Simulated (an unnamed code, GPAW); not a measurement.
# HfTe2 (model structure) sheet: optical absorption

A sheet has no bulk dielectric constant, so the results for HfTe2 (model structure) are given per area. The structure is a model built here, which may or may not match a known phase. The cell is first relaxed with the unnamed code.

Program: GPAW 26.7.0. Level of theory: DFT, PBE, plane-wave PAW (GPAW data sets), scalar-relativistic, RPA, optical limit. Results are calculated unless marked as measured.

Most raw output is cut from this account.

## Step 1: The structure

The cell holds 3 atoms: 1 Hf and 2 Te. Cell: a = 3.894 Å, b = 3.894 Å, c = 30.842 Å, α = 90.0°, β = 90.0°, γ = 60.0°. All Ti replaced by Hf in a single layer of TiTe2. Vacuum lies along c. The height across the vacuum is the one that the program set for its solve, not the one typed.

## Step 2: Relaxation

Spectra hang on bond lengths, so the cell is first brought to its minimum.

This step: DFT, PBE, plane-wave PAW, default files, scalar-relativistic, relaxation (unnamed code).

File input.yaml:

```yaml
crystal:
  lattice:
    - [3.8939483919, -2.9e-09, 0.0]
    - [1.9469741984, 3.3722582269, 0.0]
    - [0.0, 0.0, 19.4153488]
  atoms:
    - { symbol: Hf, position: [0.3333333333, 0.3333333333, 0.5] }
    - { symbol: Te, position: [0.0, 0.0, 0.59067824] }
    - { symbol: Te, position: [0.6666666667, 0.6666666667, 0.40932176] }
  periodic: [true, true, false]
kpoints:
  mp_grid: { grid: [7, 7, 1] }
scf:
  occupations: { method: fermi_dirac, width: 0.05 }
hamiltonian:
  xc: pbe
output:
  forces: true
  stress: true
  write_density: true
  write_potential: true
  elf: true
  volumetric_format: npy
relax:
  f_tol: 0.02
  max_steps: 50
  cell: {}
```

Run with:

```sh
$ dft run input.yaml --threads 1 --pin off --max-ram 4096MiB --backend cpu --events-out ev --progress --plain --runs-dir out
```

The job ended after 34 s (1 thread of Intel Xeon Platinum 8488C (Sapphire Rapids), shared host; peak memory 0.67 GiB).

With the open boundary the program solves in a cell lengthened to 30.8 Å along the normal; volumes below are of that cell.

Step by step:

```
step  energy less that of the first step (eV)  largest force component (eV/Å)  volume (Å³)
   1                                   0.0000                          0.4475       405.00
   2                                   0.0168                          0.7074       417.22
   3                                  -0.0401                          0.0145       415.19
   4                                  -0.0435                          0.0004       421.45
  5*                                  -0.0442                          0.0005       421.45
```

Relaxation steps marked * repeat the geometry before them on a plane-wave basis chosen anew for their cell, so energy and pressure can jump there. Relaxation step 2 was tried and not accepted.

The run keeps the 12 symmetry operations that it works with, so distortions that break them were not tested.

```
cell as run  before  after  change
      a (Å)   3.894  3.972  +2.0 %
      b (Å)   3.894  3.972  +2.0 %
```

The atoms that moved most (Å, along periodic axes as changes of fractional coordinates times the final cell, across vacuum about the mean position):

```
atom     dx     dy      dz  length
 Te2  0.000  0.000   0.014   0.014
 Te3  0.000  0.000  -0.014   0.014
```

Final coordinates:

```xyz
3
Lattice="3.9722 0.0000 0.0000 1.9861 3.4401 0.0000 0.0000 0.0000 30.8422" Properties=species:S:1:pos:R:3
Hf    1.9861    1.1467    9.7077
Te    0.0000    0.0000   11.4817
Te    3.9722    2.2934    7.9336
```

The relaxation ends with a largest force component of 4.6e-4 eV/Å.

## Step 3: Ground state

The self-consistent density comes first; it also tells whether there is a gap, which decides the occupations and the need for a Drude term.

This step: DFT, PBE, plane-wave PAW (GPAW data sets), scalar-relativistic, ground state (GPAW 26.7.0).

The cell differs from the one that the last finished run ended in (c 30.842 → 19.415 Å).

File gs.py:

```python
from ase import Atoms
from ase.dft.bandgap import bandgap
from gpaw import GPAW, PW, FermiDirac

atoms = Atoms(['Hf', 'Te', 'Te'],
              cell=[[3.972248201989, -0.000000002893, 0.000000000000],
                    [1.986124103500, 3.440067851613, 0.000000000000],
                    [0.000000000000, 0.000000000000, 19.415348800000]],
              scaled_positions=[[0.333333333333, 0.333333333333, 0.500000000000],
                                [0.000000000000, 0.000000000000, 0.591374571800],
                                [0.666666666667, 0.666666666667, 0.408625428200]],
              pbc=[True, True, False])
atoms.calc = GPAW(mode=PW(400), xc='PBE', kpts={'size': (7, 7, 1), 'gamma': True},
                  occupations=FermiDirac(0.05), maxiter=150, txt='gs.txt')
print('energy (eV)', atoms.get_potential_energy())
print('Fermi level (eV)', atoms.calc.get_fermi_level())
print('valence electrons', atoms.calc.get_number_of_electrons())
print('gap (eV)', bandgap(atoms.calc, output=None)[0])
print('direct gap (eV)', bandgap(atoms.calc, direct=True, output=None)[0])
atoms.calc.write('gs.gpw')
```

Run with:

```sh
$ OMP_NUM_THREADS=1 python gs.py
```

This step gave:

* energy: -16.37 eV
* Fermi energy: -0.9075 eV
* electrons: 24

There are states at the Fermi level within the smearing, so the occupations stay smeared and the carriers get a Drude term.

## Step 4: Bands for the response

At the fixed density, many empty bands are solved on the mesh of the response, since the spectrum sums over them.

This step: DFT, PBE, plane-wave PAW (GPAW data sets), scalar-relativistic, bands at fixed density (GPAW 26.7.0).

File nscf.py:

```python
from ase.dft.bandgap import bandgap
from gpaw import GPAW, FermiDirac

calc = GPAW('gs.gpw').fixed_density(kpts={'size': (24, 24, 1), 'gamma': True}, nbands=60, convergence={'bands': 54},
                                    occupations=FermiDirac(0.05), txt='nscf.txt')
print('gap (eV)', bandgap(calc, output=None)[0])
print('direct gap (eV)', bandgap(calc, direct=True, output=None)[0])
print('top band over the Fermi level (eV)', min(calc.get_eigenvalues(kpt=k)[53] for k in range(len(calc.get_ibz_k_points()))) - calc.get_fermi_level())
calc.write('full.gpw', mode='all')
```

Run with:

```sh
$ OMP_NUM_THREADS=1 python nscf.py
```

## Step 5: Dielectric function, RPA

Transitions between filled and empty bands, summed over the zone, give the optical response, so mesh, band count and broadening shape it.

The induced potential is part of this response.

This step: DFT, PBE, plane-wave PAW (GPAW data sets), scalar-relativistic, RPA, optical limit (GPAW 26.7.0).

File df.py:

```python
from gpaw.response.df import DielectricFunction

df = DielectricFunction('full.gpw', frequencies={'type': 'nonlinear', 'domega0': 0.03, 'omega2': 8},
                        ecut=50,
                        eta=0.15,
                        nbands=54,
                        truncation='2D',
                        rate=0.03,
                        txt='df.txt')
for direction in ['x', 'z']:
    df.get_polarizability(xc='RPA', direction=direction, filename=f'df_{direction}.csv')
```

Run with:

```sh
$ OMP_NUM_THREADS=1 python df.py
```

This step gave:

| Property | Result |
| --- | --- |
| strongest absorbance peak | 5.338 eV |
| peak absorbance | 13.91 % |

Some rows of df_x.csv (energy; Re and Im without local fields; Re and Im with them):

```text
0.000000, 3537.613837, 0.000000, 3536.633366, 0.000000
0.460735, -4.573035, 5.372505, -5.481785, 5.198629
0.943989, 11.702814, 8.510201, 10.391125, 7.422232
1.451455, -4.290134, 13.942440, -3.267538, 14.231367
1.984998, -1.547245, 3.946784, -1.662968, 4.023833
2.546682, 1.280329, 2.330132, 0.902162, 2.231406
3.138794, 2.328587, 2.382495, 1.847226, 2.157397
3.763875, 2.961318, 3.577150, 2.458538, 3.084397
4.424758, 0.556338, 5.791400, 0.714645, 5.076276
5.124608, 0.268484, 4.965571, 0.776121, 4.398365
5.866977, -1.016230, 4.216549, -0.654233, 4.168674
6.655862, -0.862908, 2.961972, -0.948787, 2.794606
7.495775, -1.134316, 2.536272, -1.159642, 2.336598
8.391833, -1.355529, 1.964856, -1.345232, 1.711516
9.349861, -1.270958, 1.727023, -1.076259, 1.298534
10.376517, -1.332475, 1.172279, -1.033774, 1.035618
11.479449, -1.146597, 0.861014, -0.898978, 0.760292
12.667487, -1.020177, 0.610417, -0.782719, 0.643319
13.950874, -0.899516, 0.325480, -0.813272, 0.399438
15.341572, -0.728692, 0.248721, -0.577414, 0.368755
```

The absorbance of the free sheet, E ∥ x has structure finer than the step of the table below, so its rows give means over 0.5 eV, whole bins alone (the curve runs from 0.305 to 16.4 eV). Peaks (eV: height): 1.38: 12.1, 4.33: 13.4, 5.32: 13.9.

The absorbance of the free sheet, E ∥ x by photon energy; means over each step:

```
photon energy (eV)  absorbance of the free sheet, E ∥ x (%)
               1.0                                     5.94
               1.5                                     9.40
               2.0                                     4.41
               2.5                                     3.45
               3.0                                     3.99
               3.5                                     5.69
               4.0                                     8.77
               4.5                                     11.8
               5.0                                     11.9
               5.5                                     13.0
               6.0                                     12.8
               6.5                                     10.3
               7.0                                     10.5
               7.5                                     10.1
               8.0                                     9.66
               8.5                                     8.22
               9.0                                     7.28
               9.5                                     7.25
              10.0                                     6.82
              10.5                                     6.30
              11.0                                     5.62
              11.5                                     5.25
              12.0                                     5.15
              12.5                                     4.78
              13.0                                     4.83
              13.5                                     4.64
              14.0                                     3.44
              14.5                                     3.14
              15.0                                     3.17
              15.5                                     3.46
              16.0                                     3.18
```

Im polarisability per area against photon energy; read off at these points:

```
photon energy (eV)  E ∥ x (Å)  E ∥ z (Å)
              0.50       4.42     4.1e-4
              1.00       9.13     8.5e-4
              1.35       15.8    0.00138
              1.50       12.0    0.00162
              2.00       3.91    0.00388
              2.50       2.18    0.00841
              3.00       2.21     0.0145
              3.50       2.71     0.0134
              4.00       3.46     0.0114
              4.29       5.66     0.0142
              4.50       4.63     0.0162
              5.00       4.22     0.0247
              5.50       4.16     0.0607
              6.00       4.00     0.0554
              6.50       2.69     0.0496
              7.00       2.65     0.0539
              7.50       2.33     0.0867
              8.00       2.11     0.0613
              8.50       1.65     0.0774
              9.00       1.33      0.130
              9.50       1.30      0.160
             10.00       1.16      0.192
             10.50       1.03      0.188
             11.00      0.866      0.193
             11.50      0.759      0.253
             12.00      0.724      0.268
             12.50      0.627      0.292
             13.00      0.613      0.300
             13.50      0.586      0.322
             14.00      0.387      0.352
             14.50      0.353      0.417
             15.00      0.341      0.539
             15.50      0.365      0.601
             16.00      0.321      0.790
```

The Re polarisability per area by photon energy:

```
photon energy (eV)  E ∥ x (Å)  E ∥ z (Å)
                 1       10.8      0.439
                 2      -1.67      0.448
                 3       1.64      0.455
                 4       3.10      0.469
                 5      0.874      0.507
                 6      -1.06      0.494
                 7     -0.966      0.528
                 8      -1.45      0.546
                 9      -1.23      0.628
                10      -1.14      0.590
                11      -1.02      0.631
                12     -0.888      0.656
                13     -0.793      0.674
                14     -0.796      0.744
                15     -0.597      0.859
                16     -0.592      0.893
```

## Step 6: Summary of results

| Property | Result |
| --- | --- |
| strongest absorbance peak | 5.34 eV |
| peak absorbance | 13.9 % |

In words: At this level (PBE, RPA) the HfTe2 sheet is metallic or nearly so and absorbs 3.3 % of green light at normal incidence. In the base run the highest peak of the absorbance, the carriers’ rise at the lowest energies apart, is 13.9 % of normally incident light, at 5.34 eV (E ∥ x, up to 16 eV). The carriers' damping of 0.03 eV is typed, not computed; it shapes the response at the lowest energies. Spin-orbit coupling is left out although heavy atoms are present. The sum runs over mesh points, so small or evenly spaced maxima can still be ripples of the mesh. The curves end at 16 eV, about where the summed bands run out. GPAW gives the polarisability directly, with the Coulomb interaction cut off across the sheet. In this version of GPAW the matrix elements of the optical limit are incomplete, which can lower ε − 1 by up to a tenth where first-row anions or d states rule, and shift it by more in d metals. GPAW's carrier term has the form −ωp²/(ω + i·rate)², which damps like twice the rate and fails at low energy, so the curves leave the lowest energies out.

[Machine, clock and banner lines and Python warnings are left out of the logs.]

[Logs are printed without paths, hosts, clocks, repeated set-up lines and the standing remarks that a program may print on its own settings, such as how far it seeks lower states.]

[Hosts, paths, dates, database ids (printed as entryN), source tags and the programs' standing remarks are cut or masked in the printed files.]
